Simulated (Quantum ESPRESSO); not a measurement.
**AlP (F-43m): a volume series of phonon spectra**

Which modes of AlP drive its thermal expansion?

Measurements to reproduce:
- heat capacity C_P per formula unit 42 J/mol/K and bulk modulus 86 GPa near room temperature (given in “High-Throughput Prediction of Finite-Temperature Properties using the Quasi-Harmonic Approximation”, 2016, arXiv:1603.06924)

Method: DFT PBE, scalar-relativistic, plane waves, GBRV ultrasoft pseudopotentials, in Quantum ESPRESSO 7.5.

The database entry behind the starting cell differs from later determinations by our own check (0.1 to 0.3 % short, probably kX units), so it need not match the best structure at ambient conditions.

## Step 1: The structure

The structure is cubic, space group F-43m (No. 216). Conventional cell: a = 5.451 Å, b = 5.451 Å, c = 5.451 Å, α = 90.00°, β = 90.00°, γ = 90.00°. Al has 4 P at 2.36 Å nearest. Nearest to P lie 4 Al at 2.36 Å. Farther neighbours are not listed.

## Step 2: A first coarse run

Before spending time, one coarse run tells the gap and the pressure of the starting cell.

Contents of probe.in:

```
 &control
    calculation='scf',
    prefix='x',
    outdir='./tmp',
    pseudo_dir='./pseudo',
    tprnfor=.true.,
    tstress=.true.,
    verbosity='high',
 /
 &system
    ibrav=0,
    nat=2,
    ntyp=2,
    ecutwfc=40.0,
    ecutrho=240.0,
    occupations='smearing',
    smearing='gaussian',
    degauss=0.01,
 /
 &electrons
    conv_thr=1.0d-07,
    mixing_beta=0.7,
    electron_maxstep=100,
 /
ATOMIC_SPECIES
 Al     26.9815  Al.upf
 P      30.9738  P.upf
CELL_PARAMETERS angstrom
     0.000000000    2.725500000    2.725500000
     2.725500000    0.000000000    2.725500000
     2.725500000    2.725500000    0.000000000
ATOMIC_POSITIONS crystal
 Al     0.000000000   0.000000000   0.000000000
 P      0.250000000   0.250000000   0.250000000
K_POINTS automatic
 6 6 6 0 0 0
```

Launch:

```
OMP_NUM_THREADS=1 mpirun -n 8 pw.x -nk 8 -in probe.in > probe.out
```

The program printed:

```text
Program PWSCF v.7.5

     This program is part of the open-source Quantum ESPRESSO suite
     for quantum simulation of materials; please cite
         "P. Giannozzi et al., J. Phys.:Condens. Matter 21 395502 (2009);
         "P. Giannozzi et al., J. Phys.:Condens. Matter 29 465901 (2017);
         "P. Giannozzi et al., J. Chem. Phys. 152 154105 (2020);
     in publications or presentations arising from this work. More details at

     Message from routine setup:
     using ibrav=0 with symmetry is DISCOURAGED, use correct ibrav instead

     G-vector sticks info
     --------------------
     sticks:   dense  smooth     PW     G-vecs:    dense   smooth      PW
     Sum         871     583    187                17153     9377    1639

     Using Slab Decomposition

     bravais-lattice index     =            0
     lattice parameter (alat)  =       7.2838  a.u.
     unit-cell volume          =     273.2531 (a.u.)^3
     number of atoms/cell      =            2
     number of atomic types    =            2
     number of electrons       =         8.00
     number of Kohn-Sham states=            8
     kinetic-energy cutoff     =      40.0000  Ry
     charge density cutoff     =     240.0000  Ry
     scf convergence threshold =      1.0E-07
     mixing beta               =       0.7000
     number of iterations used =            8  plain     mixing
     Exchange-correlation=  SLA  PW   PBX  PBC
                           (   1   4   3   4   0   0   0)

     celldm(1)=   7.283834  celldm(2)=   0.000000  celldm(3)=   0.000000
     celldm(4)=   0.000000  celldm(5)=   0.000000  celldm(6)=   0.000000

     crystal axes: (cart. coord. in units of alat)
               a(1) = (   0.000000   0.707107   0.707107 )
               a(2) = (   0.707107   0.000000   0.707107 )
               a(3) = (   0.707107   0.707107   0.000000 )

     reciprocal axes: (cart. coord. in units 2 pi/alat)
               b(1) = ( -0.707107  0.707107  0.707107 )
               b(2) = (  0.707107 -0.707107  0.707107 )
               b(3) = (  0.707107  0.707107 -0.707107 )

     PseudoPot. # 1 for Al read from file:
     ./pseudo/Al.upf
     Pseudo is Ultrasoft + core correction, Zval =  3.0
     Using radial grid of  893 points,  3 beta functions with:
                l(1) =   0
                l(2) =   1
                l(3) =   2
     Q(r) pseudized with  8 coefficients,  rinner =    0.900   0.900   0.900
                                                       0.900   0.900

     PseudoPot. # 2 for P  read from file:
     ./pseudo/P.upf
     Pseudo is Ultrasoft + core correction, Zval =  5.0
     Using radial grid of  903 points,  6 beta functions with:
                l(1) =   0
                l(2) =   0
                l(3) =   1
                l(4) =   1
                l(5) =   2
                l(6) =   2
     Q(r) pseudized with  8 coefficients,  rinner =    1.300   1.300   1.300
                                                       1.300   1.300

     atomic species   valence    mass     pseudopotential
     Al                3.00    26.98150     Al( 1.00)
     P                 5.00    30.97380     P ( 1.00)

     24 Sym. Ops. (no inversion) found

                                    s                        frac. trans.

      isym =  1     identity

 cryst.   s( 1) = (     1          0          0      )
                  (     0          1          0      )
                  (     0          0          1      )

 cart.    s( 1) = (  1.0000000 -0.0000000  0.0000000 )
                  ( -0.0000000  1.0000000  0.0000000 )
                  ( -0.0000000  0.0000000  1.0000000 )

      isym =  2     180 deg rotation - cart. axis [0,0,1]

 cryst.   s( 2) = (     0          1         -1      )
                  (     1          0         -1      )
                  (     0          0         -1      )

 cart.    s( 2) = ( -1.0000000  0.0000000  0.0000000 )
                  (  0.0000000 -1.0000000  0.0000000 )
                  (  0.0000000 -0.0000000  1.0000000 )

      isym =  3     180 deg rotation - cart. axis [0,1,0]

 cryst.   s( 3) = (     0         -1          1      )
                  (     0         -1          0      )
                  (     1         -1          0      )

 cart.    s( 3) = ( -1.0000000 -0.0000000 -0.0000000 )
                  (  0.0000000  1.0000000 -0.0000000 )
                  (  0.0000000  0.0000000 -1.0000000 )

      isym =  4     180 deg rotation - cart. axis [1,0,0]

 cryst.   s( 4) = (    -1          0          0      )
                  (    -1          0          1      )
                  (    -1          1          0      )

 cart.    s( 4) = (  1.0000000  0.0000000 -0.0000000 )
                  ( -0.0000000 -1.0000000 -0.0000000 )
                  ( -0.0000000 -0.0000000 -1.0000000 )

      isym =  5     120 deg rotation - cart. axis [-1,-1,-1]

 cryst.   s( 5) = (     0          0          1      )
[...]
cart.    s( 5) = (  0.0000000  1.0000000 -0.0000000 )
[...]
isym =  6     120 deg rotation - cart. axis [-1,1,1]

 cryst.   s( 6) = (     1         -1          0      )
[...]
cart.    s( 6) = ( -0.0000000 -1.0000000 -0.0000000 )
[...]
isym =  7     120 deg rotation - cart. axis [1,1,-1]

 cryst.   s( 7) = (    -1          1          0      )
[...]
cart.    s( 7) = ( -0.0000000  1.0000000  0.0000000 )
[...]
isym =  8     120 deg rotation - cart. axis [1,-1,1]

 cryst.   s( 8) = (     0          0         -1      )
[...]
cart.    s( 8) = (  0.0000000 -1.0000000  0.0000000 )
[...]
isym =  9     120 deg rotation - cart. axis [1,1,1]

 cryst.   s( 9) = (     0          1          0      )
[...]
cart.    s( 9) = ( -0.0000000  0.0000000  1.0000000 )
[...]
isym = 10     120 deg rotation - cart. axis [-1,1,-1]

 cryst.   s(10) = (    -1          0          1      )
[...]
cart.    s(10) = (  0.0000000 -0.0000000  1.0000000 )
[...]
isym = 11     120 deg rotation - cart. axis [1,-1,-1]

 cryst.   s(11) = (     1          0         -1      )
[...]
cart.    s(11) = (  0.0000000  0.0000000 -1.0000000 )
[...]
isym = 12     120 deg rotation - cart. axis [-1,-1,1]

 cryst.   s(12) = (     0         -1          0      )
[...]
cart.    s(12) = ( -0.0000000 -0.0000000 -1.0000000 )
[...]
occupation numbers
     1.0000   1.0000   1.0000   1.0000   0.0000   0.0000   0.0000   0.0000

          k = 0.1179 0.1179-0.1179 (  1173 PWs)   bands (ev):

    -6.1875   3.1831   4.8194   4.8194   8.6880  10.0465  10.0465  10.7297

     occupation numbers
     1.0000   1.0000   1.0000   1.0000   0.0000   0.0000   0.0000   0.0000

          k = 0.2357 0.2357-0.2357 (  1167 PWs)   bands (ev):

    -5.3902   0.6971   4.4415   4.4415   8.1135  10.1032  10.1032  13.0088

     occupation numbers
     1.0000   1.0000   1.0000   1.0000   0.0000   0.0000   0.0000   0.0000

          k =-0.3536-0.3536 0.3536 (  1170 PWs)   bands (ev):

    -4.7948  -0.5084   4.2893   4.2893   7.8761   9.8759   9.8759  13.3478

     occupation numbers
     1.0000   1.0000   1.0000   1.0000   0.0000   0.0000   0.0000   0.0000

          k = 0.2357 0.0000-0.0000 (  1171 PWs)   bands (ev):

    -6.0844   3.3652   4.3091   4.3091   8.6395   9.7583  10.9178  10.9178

     occupation numbers
     1.0000   1.0000   1.0000   1.0000   0.0000   0.0000   0.0000   0.0000

          k = 0.3536 0.1179-0.1179 (  1164 PWs)   bands (ev):

    -5.4383   1.4398   3.7154   3.8750   8.4569  10.0214  10.8444  11.4764

     occupation numbers
     1.0000   1.0000   1.0000   1.0000   0.0000   0.0000   0.0000   0.0000

          k =-0.2357-0.4714 0.4714 (  1165 PWs)   bands (ev):

    -4.6742  -0.1499   3.0450   3.8486   8.3794  10.1477  10.9955  12.4698

     occupation numbers
     1.0000   1.0000   1.0000   1.0000   0.0000   0.0000   0.0000   0.0000

          k =-0.1179-0.3536 0.3536 (  1166 PWs)   bands (ev):

    -4.8894   0.2514   2.8167   4.2293   8.8016  10.1868  10.7072  12.7944

     occupation numbers
     1.0000   1.0000   1.0000   1.0000   0.0000   0.0000   0.0000   0.0000

          k = 0.0000-0.2357 0.2357 (  1175 PWs)   bands (ev):

[...]
occupation numbers
[...]
k = 0.4714 0.0000-0.0000 (  1174 PWs)   bands (ev):

[...]
occupation numbers
[...]
k =-0.1179-0.5893 0.5893 (  1169 PWs)   bands (ev):

[...]
occupation numbers
[...]
k =-0.0000-0.4714 0.4714 (  1141 PWs)   bands (ev):

[...]
occupation numbers
[...]
k =-0.7071 0.0000 0.0000 (  1162 PWs)   bands (ev):

    -4.1241  -0.2805   2.9333   2.9333   6.6358   7.5228  16.1326  16.1328

     occupation numbers
     1.0000   1.0000   1.0000   1.0000   0.0000   0.0000   0.0000   0.0000

          k =-0.2357-0.4714 0.7071 (  1173 PWs)   bands (ev):

    -4.7579   0.6141   2.3621   3.4539   8.9204   9.8952  10.5644  13.2822

     occupation numbers
     1.0000   1.0000   1.0000   1.0000   0.0000   0.0000   0.0000   0.0000

          k =-0.1179-0.3536 0.5893 (  1164 PWs)   bands (ev):

    -4.2900   0.0367   1.9072   3.0579   9.1177  10.0325  11.9458  12.7177

     occupation numbers
     1.0000   1.0000   1.0000   1.0000   0.0000   0.0000   0.0000   0.0000

          k =-0.7071 0.2357 0.0000 (  1166 PWs)   bands (ev):

    -4.0857  -0.0132   2.1274   2.3644   8.3838   9.3688  12.7228  13.0543

     occupation numbers
     1.0000   1.0000   1.0000   1.0000   0.0000   0.0000   0.0000   0.0000

     the Fermi energy is     6.0080 ev

!    total energy              =     -22.31649438 Ry
     estimated scf accuracy    <       0.00000002 Ry
     smearing contrib. (-TS)   =      -0.00000000 Ry
     internal energy E=F+TS    =     -22.31649438 Ry

     The total energy is F=E-TS. E is the sum of the following terms:
     one-electron contribution =       3.55729694 Ry
     hartree contribution      =       1.85060303 Ry
     xc contribution           =     -10.25568383 Ry
     ewald contribution        =     -17.46871052 Ry

     convergence has been achieved in   6 iterations

     Forces acting on atoms (cartesian axes, Ry/au):

     atom    1 type  1   force =     0.00000000    0.00000000    0.00000000
     atom    2 type  2   force =    -0.00000000   -0.00000000   -0.00000000
     The non-local contrib.  to forces
     atom    1 type  1   force =    -0.00000000   -0.00000000    0.00000000
     atom    2 type  2   force =     0.00000000    0.00000000    0.00000000
     The ionic contribution  to forces
     atom    1 type  1   force =     0.00000000    0.00000000    0.00000000
     atom    2 type  2   force =    -0.00000000    0.00000000   -0.00000000
     The local contribution  to forces
     atom    1 type  1   force =     0.00000000   -0.00000000   -0.00000000
     atom    2 type  2   force =     0.00000000    0.00000000    0.00000000
     The core correction contribution to forces
     atom    1 type  1   force =     0.00000000    0.00000000    0.00000000
     atom    2 type  2   force =     0.00000000    0.00000000    0.00000000
     The Hubbard contrib.    to forces
     atom    1 type  1   force =     0.00000000    0.00000000    0.00000000
     atom    2 type  2   force =     0.00000000    0.00000000    0.00000000
     The SCF correction term to forces
     atom    1 type  1   force =     0.00000000   -0.00000000    0.00000000
     atom    2 type  2   force =    -0.00000000    0.00000000    0.00000000

     Total force =     0.000000     Total SCF correction =     0.000000

     Computing stress (Cartesian axis) and pressure

          total   stress  (Ry/bohr**3)                   (kbar)     P=       26.52
   0.00018026   0.00000000   0.00000000           26.52        0.00        0.00
  -0.00000000   0.00018026   0.00000000           -0.00       26.52        0.00
   0.00000000   0.00000000   0.00018026            0.00        0.00       26.52

     kinetic stress (kbar)   2417.49      0.00      0.00
                                0.00   2417.49      0.00
                                0.00      0.00   2417.49

     local   stress (kbar)   -767.57      0.00      0.00
                                0.00   -767.57      0.00
                                0.00      0.00   -767.57

     nonloc. stress (kbar)   2190.16     -0.00     -0.00
                               -0.00   2190.16      0.00
                               -0.00      0.00   2190.16

     hartree stress (kbar)    332.09     -0.00     -0.00
                               -0.00    332.09      0.00
                               -0.00      0.00    332.09

     exc-cor stress (kbar)   1725.08     -0.00      0.00
                               -0.00   1725.08      0.00
                                0.00      0.00   1725.08

     corecor stress (kbar)  -2735.98     -0.00      0.00
                               -0.00  -2735.98      0.00
                                0.00      0.00  -2735.98

     ewald   stress (kbar)  -3134.74      0.00      0.00
                                0.00  -3134.74      0.00
                                0.00      0.00  -3134.74

     hubbard stress (kbar)      0.00      0.00      0.00
                                0.00      0.00      0.00
                                0.00      0.00      0.00

     DFT-D   stress (kbar)      0.00      0.00      0.00
[...]
XDM     stress (kbar)      0.00      0.00      0.00
[...]
dft-nl  stress (kbar)      0.00      0.00      0.00
                                0.00      0.00      0.00
                                0.00      0.00      0.00

     TS-vdW  stress (kbar)      0.00      0.00      0.00
                                0.00      0.00      0.00
                                0.00      0.00      0.00

     MDB     stress (kbar)      0.00      0.00      0.00
                                0.00      0.00      0.00
                                0.00      0.00      0.00

     3D-RISM stress (kbar)      0.00      0.00      0.00
                                0.00      0.00      0.00
                                0.00      0.00      0.00

     Writing all to output data dir ./tmp/x.save/ :
     XML data file, charge density, pseudopotentials, collected wavefunctions

   JOB DONE.
```

It took 1.4 s on 8 MPI ranks of Arm Neoverse V2, shared host; 10 s of CPU time.

This step gave:

| Quantity | Value |
| --- | --- |
| volume per atom | 20.25 Å³ |
| pressure | 2.652 GPa |
| gap on the k-mesh | 1.569 eV |

The start is under 2.7 GPa at this level and looks like an insulator or semiconductor on this mesh.

[end of part 1 of 8]

[Logs are printed without paths, hosts, clocks, repeated set-up lines and the standing remarks that a program may print on its own settings, such as how far it seeks lower states.]

[Hosts, paths, dates, database ids (printed as entryN), source tags and the programs' standing remarks are cut or masked in the printed files.]

[A step with changed settings may run another functional than the one named; its input shows which.]

[Of the runs on displaced cells, only some may be shown.]
